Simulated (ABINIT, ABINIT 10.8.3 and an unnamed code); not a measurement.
# Do two plane-wave codes agree on BaTiO3 (P4mm)?

At matched settings, how closely do two programs agree for BaTiO3 (P4mm)?

Method: PBE and many-body steps on it, plane waves, in ABINIT 10.8.3 and the unnamed code.

Report form: the programs' logs are mostly left out.

### Step 1. The starting structure

It takes space group P4mm (No. 99, tetragonal). The conventional cell has a = 3.990 Å, b = 3.990 Å, c = 4.023 Å, α = 90.00°, β = 90.00°, γ = 90.00°. Nearest to Ba lie 12 O at 2.80 to 2.87 Å. Nearest to Ti lie 6 O at 1.84 to 2.18 Å. Nearest to O lie 2 Ti at 1.84 to 2.18 Å and 4 Ba at 2.82 Å. O has 2 Ti at 2.00 Å and 4 Ba at 2.80 to 2.87 Å nearest. Farther neighbours and most contacts between anions are not listed.

The cell and positions come from the Crystallography Open Database and are kept as given unless a step says otherwise. Spin-orbit coupling is left out unless a step names it.

### Step 2. Empty states on the mesh, 4×4×4 mesh, 322 bands

This step: ABINIT 10.8.3; DFT, PBE, plane waves, norm-conserving pseudopotentials.

The sums over transitions need many empty states on a uniform mesh; this step solves for them.

File run.abi:

```
acell 3*1.0 Angstrom
rprim 
  3.990480000000 0.000000000000 0.000000000000
  0.000000000000 3.990480000000 0.000000000000
  0.000000000000 0.000000000000 4.023030000000
ntypat 3
znucl 56 22 8
natom 5
typat 1 2 3 3 3
xred 
  0.000000000000 0.000000000000 0.000000000000
  0.500000000000 0.500000000000 0.522000000000
  0.500000000000 0.500000000000 0.979000000000
  0.500000000000 0.000000000000 0.488000000000
  0.000000000000 0.500000000000 0.488000000000
pp_dirpath "pseudos"
pseudos "Ba.upf, Ti.upf, O.upf"
ecut 38
ngkpt 4 4 4
nshiftk 1
shiftk 0 0 0
kptopt 1
chksymbreak 0
irdden 1
istwfk *1
nband 322
prtvol 0
optdriver 6
gwr_task "HDIAGO"
paral_kgb 0
occopt 1
indata_prefix "in"
outdata_prefix "out"
tmpdata_prefix "tmp"
```

Started as:

```bash
$ OMP_NUM_THREADS=1 mpirun -n 4 abinit run.abi > log
```

This step gave:

| Property | Result |
| --- | --- |
| gap | 1.851 eV |
| k of the valence top | 0.5, 0.5, 0.5 |
| k of the conduction bottom | 0, 0, 0 |
| least direct gap | 2.222 eV |
| k points computed | 18 |
| lowest point of the top converged band, above the valence top | 145.1917 eV |

On this mesh the gap is 1.851 eV.

The density comes from a self-consistent run that is not shown.

### Step 3. Screening, 4×4×4 mesh, 140 bands, screening to 141.5 eV

The RPA dielectric matrix is built and inverted for each q.

This step: RPA screening on PBE, plane waves, norm-conserving pseudopotentials.

run.abi, as its differences from that of step 2:

```diff
@@ -23,10 +23,11 @@
 chksymbreak 0
-irdden 1
 istwfk *1
-nband 322
-prtvol 0
-optdriver 6
-gwr_task "HDIAGO"
-paral_kgb 0
 occopt 1
+irdwfk 1
+optdriver 3
+nband 140
+ecuteps 5.2
+inclvkb 2
+awtr 1
+symchi 1
 indata_prefix "in"
```

This step gave:

| Property | Result |
| --- | --- |
| ε∞ with local fields, on this mesh, along the program's q direction | 5.801 |
| the same without local fields | 6.432 |
| plasma frequency | 29.34 eV |
| plane waves in the screening matrix | 251 |

Local fields lower ε∞ by 10 %. On a Γ-centred mesh this coarse the value itself is usually too large, while a short band sum pulls it down.

### Step 4. ABINIT, norm-conserving, Godby-Needs plasmon pole

The self-energy is evaluated for the states that the input lists, and the levels follow from it, in one-shot runs by the linearised quasiparticle equation.

This step: G0W0 on PBE, plane waves, norm-conserving pseudopotentials.

run.abi, as its differences from that of step 3:

```diff
@@ -26,8 +26,17 @@
 irdwfk 1
-optdriver 3
+optdriver 4
 nband 140
+gwcalctyp 0
+ecutsigx 38
+symsigma 1
+nkptgw 2
+kptgw 
+  0.5000000000 0.5000000000 0.5000000000
+  0.0000000000 0.0000000000 0.0000000000
+bdgw 
+  18 23
+  19 23
 ecuteps 5.2
-inclvkb 2
-awtr 1
-symchi 1
+irdscr 1
+ppmodel 1
 indata_prefix "in"
```

Numbers from this step:

| Property | Result |
| --- | --- |
| G0W0 gap on the points computed | 3.355 eV |
| starting gap on the mesh | 1.851 eV |
| k of the valence top | 0.5, 0.5, 0.5 |
| k of the conduction bottom | 0, 0, 0 |
| Z at the valence top | 0.764 |
| Z at the conduction bottom | 0.781 |
| least direct G0W0 gap on the computed points | 3.740 eV |

The gap on the mesh goes from 1.85 eV to 3.35 eV, a correction of +1.50 eV.

### Step 5. Screening, 4×4×4 mesh, 140 bands, screening to 141.5 eV

This step: RPA screening on PBE, plane waves, norm-conserving pseudopotentials.

run.abi, as its differences from that of step 4:

```diff
@@ -26,17 +26,13 @@
 irdwfk 1
-optdriver 4
+optdriver 3
 nband 140
-gwcalctyp 0
-ecutsigx 38
-symsigma 1
-nkptgw 2
-kptgw 
-  0.5000000000 0.5000000000 0.5000000000
-  0.0000000000 0.0000000000 0.0000000000
-bdgw 
-  18 23
-  19 23
 ecuteps 5.2
-irdscr 1
-ppmodel 1
+inclvkb 2
+awtr 1
+symchi 1
+gwcalctyp 2
+nfreqre 16
+freqremax 40 eV
+nfreqim 8
+spmeth 0
 indata_prefix "in"
```

This step gave:

* ε∞ with local fields, on this mesh, along the program's q direction: 5.801
* the same without local fields: 6.432
* plasma frequency: 29.34 eV
* plane waves in the screening matrix: 251

### Step 6. ABINIT, norm-conserving, contour deformation

This step: G0W0 on PBE, plane waves, norm-conserving pseudopotentials.

run.abi, as its differences from that of step 5:

```diff
@@ -26,13 +26,16 @@
 irdwfk 1
-optdriver 3
+optdriver 4
 nband 140
+gwcalctyp 2
+ecutsigx 38
+symsigma 1
+nkptgw 2
+kptgw 
+  0.5000000000 0.5000000000 0.5000000000
+  0.0000000000 0.0000000000 0.0000000000
+bdgw 
+  18 23
+  19 23
 ecuteps 5.2
-inclvkb 2
-awtr 1
-symchi 1
-gwcalctyp 2
-nfreqre 16
-freqremax 40 eV
-nfreqim 8
-spmeth 0
+irdscr 1
 indata_prefix "in"
```

This step gave:

```yaml
g0w0_gap_on_the_points_computed: 3.405 eV
starting_gap_on_the_mesh: 1.851 eV
k_of_the_valence_top: 0.5, 0.5, 0.5
k_of_the_conduction_bottom: 0, 0, 0
z_at_the_valence_top: 0.713
z_at_the_conduction_bottom: 0.738
least_direct_g0w0_gap_on_the_computed_points: 3.776 eV
```

Against G0W0 in ABINIT (4×4×4 mesh, 140 bands, screening to 141.5 eV, Godby-Needs plasmon pole), the gap moves by +0.050 eV.

### Step 7. The unnamed code, norm-conserving, Godby-Needs plasmon pole

This step: unnamed code; G0W0 on PBE, plane waves, norm-conserving pseudopotentials.

G0W0 replaces the xc potential by the self-energy, built once from these orbitals. Only a window of levels is corrected, while the sums run over the empty bands that the input names.

File input.yaml:

```yaml
crystal:
  lattice:
    - [3.99048, 0.0, 0.0]
    - [0.0, 3.99048, 0.0]
    - [0.0, 0.0, 4.02303]
  atoms:
    - { symbol: Ba, position: [0.0, 0.0, 0.0] }
    - { symbol: Ti, position: [0.5, 0.5, 0.522] }
    - { symbol: O, position: [0.5, 0.5, 0.979] }
    - { symbol: O, position: [0.5, 0.0, 0.488] }
    - { symbol: O, position: [0.0, 0.5, 0.488] }
kpoints:
  mp_grid: { grid: [4, 4, 4] }
hamiltonian:
  xc: pbe
  pseudopotentials: { kind: nc, accuracy: standard }
scf:
  occupations: { method: fixed }
gw:
  n_empty_bands: 120
  ecut_chi: 141.5
  qp_bands: [v2, c2]
  qp_kpoints: [[0.5, 0.5, 0.5], [0.0, 0.0, 0.0]]
  screening: { model: godby_needs }
  pair_densities: pseudo
  plasmon_pole_fit_frequency: 29.3417
basis:
  ecutwfc: 1034.03
```

Started as:

```bash
$ dft run input.yaml --threads 4 --pin off --max-ram 14745MiB --backend cpu --events-out ev --progress --plain --runs-dir out
```

Run time: 54 s. Hardware: 4 threads; peak memory 1 GiB; 3.4 min of CPU time.

Numbers from this step:

```yaml
g0w0_gap_on_the_points_computed: 3.371 eV
starting_gap_on_the_mesh: 1.872 eV
z_at_the_valence_top: 0.7610
z_at_the_conduction_bottom: 0.7779
k_of_the_valence_top: -0.5, -0.5, -0.5
k_of_the_conduction_bottom: 0, 0, 0
gap_by_the_linearised_equation: 3.383 eV
```

Against G0W0 in ABINIT (4×4×4 mesh, 140 bands, screening to 141.5 eV, Godby-Needs plasmon pole), the gap moves by +0.016 eV.

### Step 8. The unnamed code, PAW, contour deformation

This step: G0W0 on PBE, plane waves, PAW.

input.yaml, the sections that differ from step 7:

```yaml
hamiltonian:
  xc: pbe
gw:
  n_empty_bands: 120
  ecut_chi: 141.5
  qp_bands: [v2, c2]
  qp_kpoints: [[0.5, 0.5, 0.5], [0.0, 0.0, 0.0]]
  screening: { model: contour_deformation }
# crystal, kpoints, scf: as in step 7
# basis: removed
```

Elapsed: 46 s, on 4 threads; peak memory 0.58 GiB; 2.9 min of CPU time.

Numbers from this step:

```
G0W0 gap on the points computed : 3.367 eV
starting gap on the mesh        : 1.856 eV
Z at the valence top            : 0.7149
Z at the conduction bottom      : 0.7360
k of the valence top            : -0.5, -0.5, -0.5
k of the conduction bottom      : 0, 0, 0
gap by the linearised equation  : 3.409 eV
```

Against G0W0 in ABINIT (4×4×4 mesh, 140 bands, screening to 141.5 eV, contour deformation), the gap moves by −0.038 eV.

### Step 9. The unnamed code, norm-conserving, contour deformation

This step: G0W0 on PBE, plane waves, norm-conserving pseudopotentials.

input.yaml, as its differences from that of step 8:

```diff
@@ -15,2 +15,3 @@
   xc: pbe
+  pseudopotentials: { kind: nc, accuracy: standard }
 scf:
@@ -23 +24,4 @@
   screening: { model: contour_deformation }
+  pair_densities: pseudo
+basis:
+  ecutwfc: 1034.03
```

It took 77 s on 4 threads; peak memory 1 GiB.

Numbers from this step:

```
G0W0 gap on the points computed : 3.381 eV
starting gap on the mesh        : 1.872 eV
k of the valence top            : -0.5, -0.5, -0.5
k of the conduction bottom      : 0, 0, 0
gap by the linearised equation  : 3.425 eV
```

Against G0W0 in ABINIT (4×4×4 mesh, 140 bands, screening to 141.5 eV, contour deformation), the gap moves by −0.024 eV.

### Step 10. Side by side

Times are wall times on the hardware named with each run, good to a factor of about two.

```
                                              run   mesh  bands  screening cutoff (eV)  DFT gap (eV)  gap on the mesh (eV)  direct (eV)  ε∞ used     time
ABINIT, norm-conserving, Godby-Needs plasmon pole  4×4×4    140                  141.5         1.851                 3.355        3.740     5.80        -
     ABINIT, norm-conserving, contour deformation  4×4×4    140                  141.5         1.851                 3.405        3.776     5.80        -
unnamed code, norm-conserving, Godby-Needs plasmon pole  4×4×4    140                  141.5         1.872                 3.371            -     6.00     54 s
                unnamed, PAW, contour deformation  4×4×4    140                  141.5         1.856                 3.367            -     6.05     46 s
    unnamed, norm-conserving, contour deformation  4×4×4    140                  141.5         1.872                 3.381            -     6.00     77 s
```

### Step 11. Results

```
ABINIT, norm-conserving, Godby-Needs plasmon pole : 3.355 eV
ABINIT, norm-conserving, contour deformation      : 3.405 eV
unnamed code, norm-conserving, Godby-Needs plasmon pole : 3.371 eV
unnamed code, PAW, contour deformation                  : 3.367 eV
unnamed code, norm-conserving, contour deformation      : 3.381 eV
known limits                                      : not at the basis limit; no spin-orbit coupling; coarse k mesh
```

**Reading.** The unnamed code, norm-conserving, Godby-Needs plasmon pole lies +0.016 eV from ABINIT, norm-conserving, Godby-Needs plasmon pole; the starts differ by +0.021 eV and the shifts by −0.005 eV. The unnamed code solves the quasiparticle equation for its root while ABINIT linearises it; linearised, the unnamed code gives 3.383 eV, +0.028 eV from ABINIT. The unnamed code, PAW, contour deformation lies −0.038 eV from ABINIT, norm-conserving, contour deformation; the starts differ by +0.005 eV and the shifts by −0.043 eV. The unnamed code solves the quasiparticle equation for its root while ABINIT linearises it; linearised, the unnamed code gives 3.409 eV, +0.004 eV from ABINIT. The unnamed code, norm-conserving, contour deformation lies −0.024 eV from ABINIT, norm-conserving, contour deformation; the starts differ by +0.021 eV and the shifts by −0.045 eV. The unnamed code solves the quasiparticle equation for its root while ABINIT linearises it; linearised, the unnamed code gives 3.425 eV, +0.020 eV from ABINIT. Rows with PAW differ in potentials and in the treatment of core-valence exchange; only pairs with norm-conserving files and the same frequency model test the programs themselves. The unnamed code builds its density on the GW mesh itself and its time holds the whole chain; ABINIT read a density from a denser mesh. Bands and cutoff are finite, so the gap is not at the basis limit. The miss can reach some tenths of an eV and take either sign; the mesh is an error of its own. In the G0W0 runs levels were corrected at 2 k points alone, so a gap called «on the mesh» is the least over those, and an edge elsewhere would be missed. The 4×4×4 mesh is coarse for this cell (its supercell is 16 Å along the shortest edge). The RPA ε∞ on it, from the PBE start, is 5.60 and 6.20; such meshes misread the long-range screening, most where the gap is narrow. The many-body steps are scalar-relativistic: spin-orbit coupling is not in them.

[Paths, hosts, dates, memory and timing lines, banners, echoed tables and standing remarks are left out of the program output.]

[Logs are printed without paths, hosts, clocks, repeated set-up lines and the standing remarks that a program may print on its own settings, such as how far it seeks lower states.]

[Runs of the session that timed out or met a known fault of the program may be left out.]

[Hosts, paths, dates, database ids (printed as entryN), source tags and the programs' standing remarks are cut or masked in the printed files.]

[G0W0 gaps are taken among the corrected bands and points alone; a level outside them can change the order at an edge.]

[Where the unnamed code stands beside ABINIT at settings called matched, ABINIT's density can come from a denser mesh and the files from another edition; pairs whose starting gaps differed by over 0.03 eV were left out, so agreement reads better than it is.]
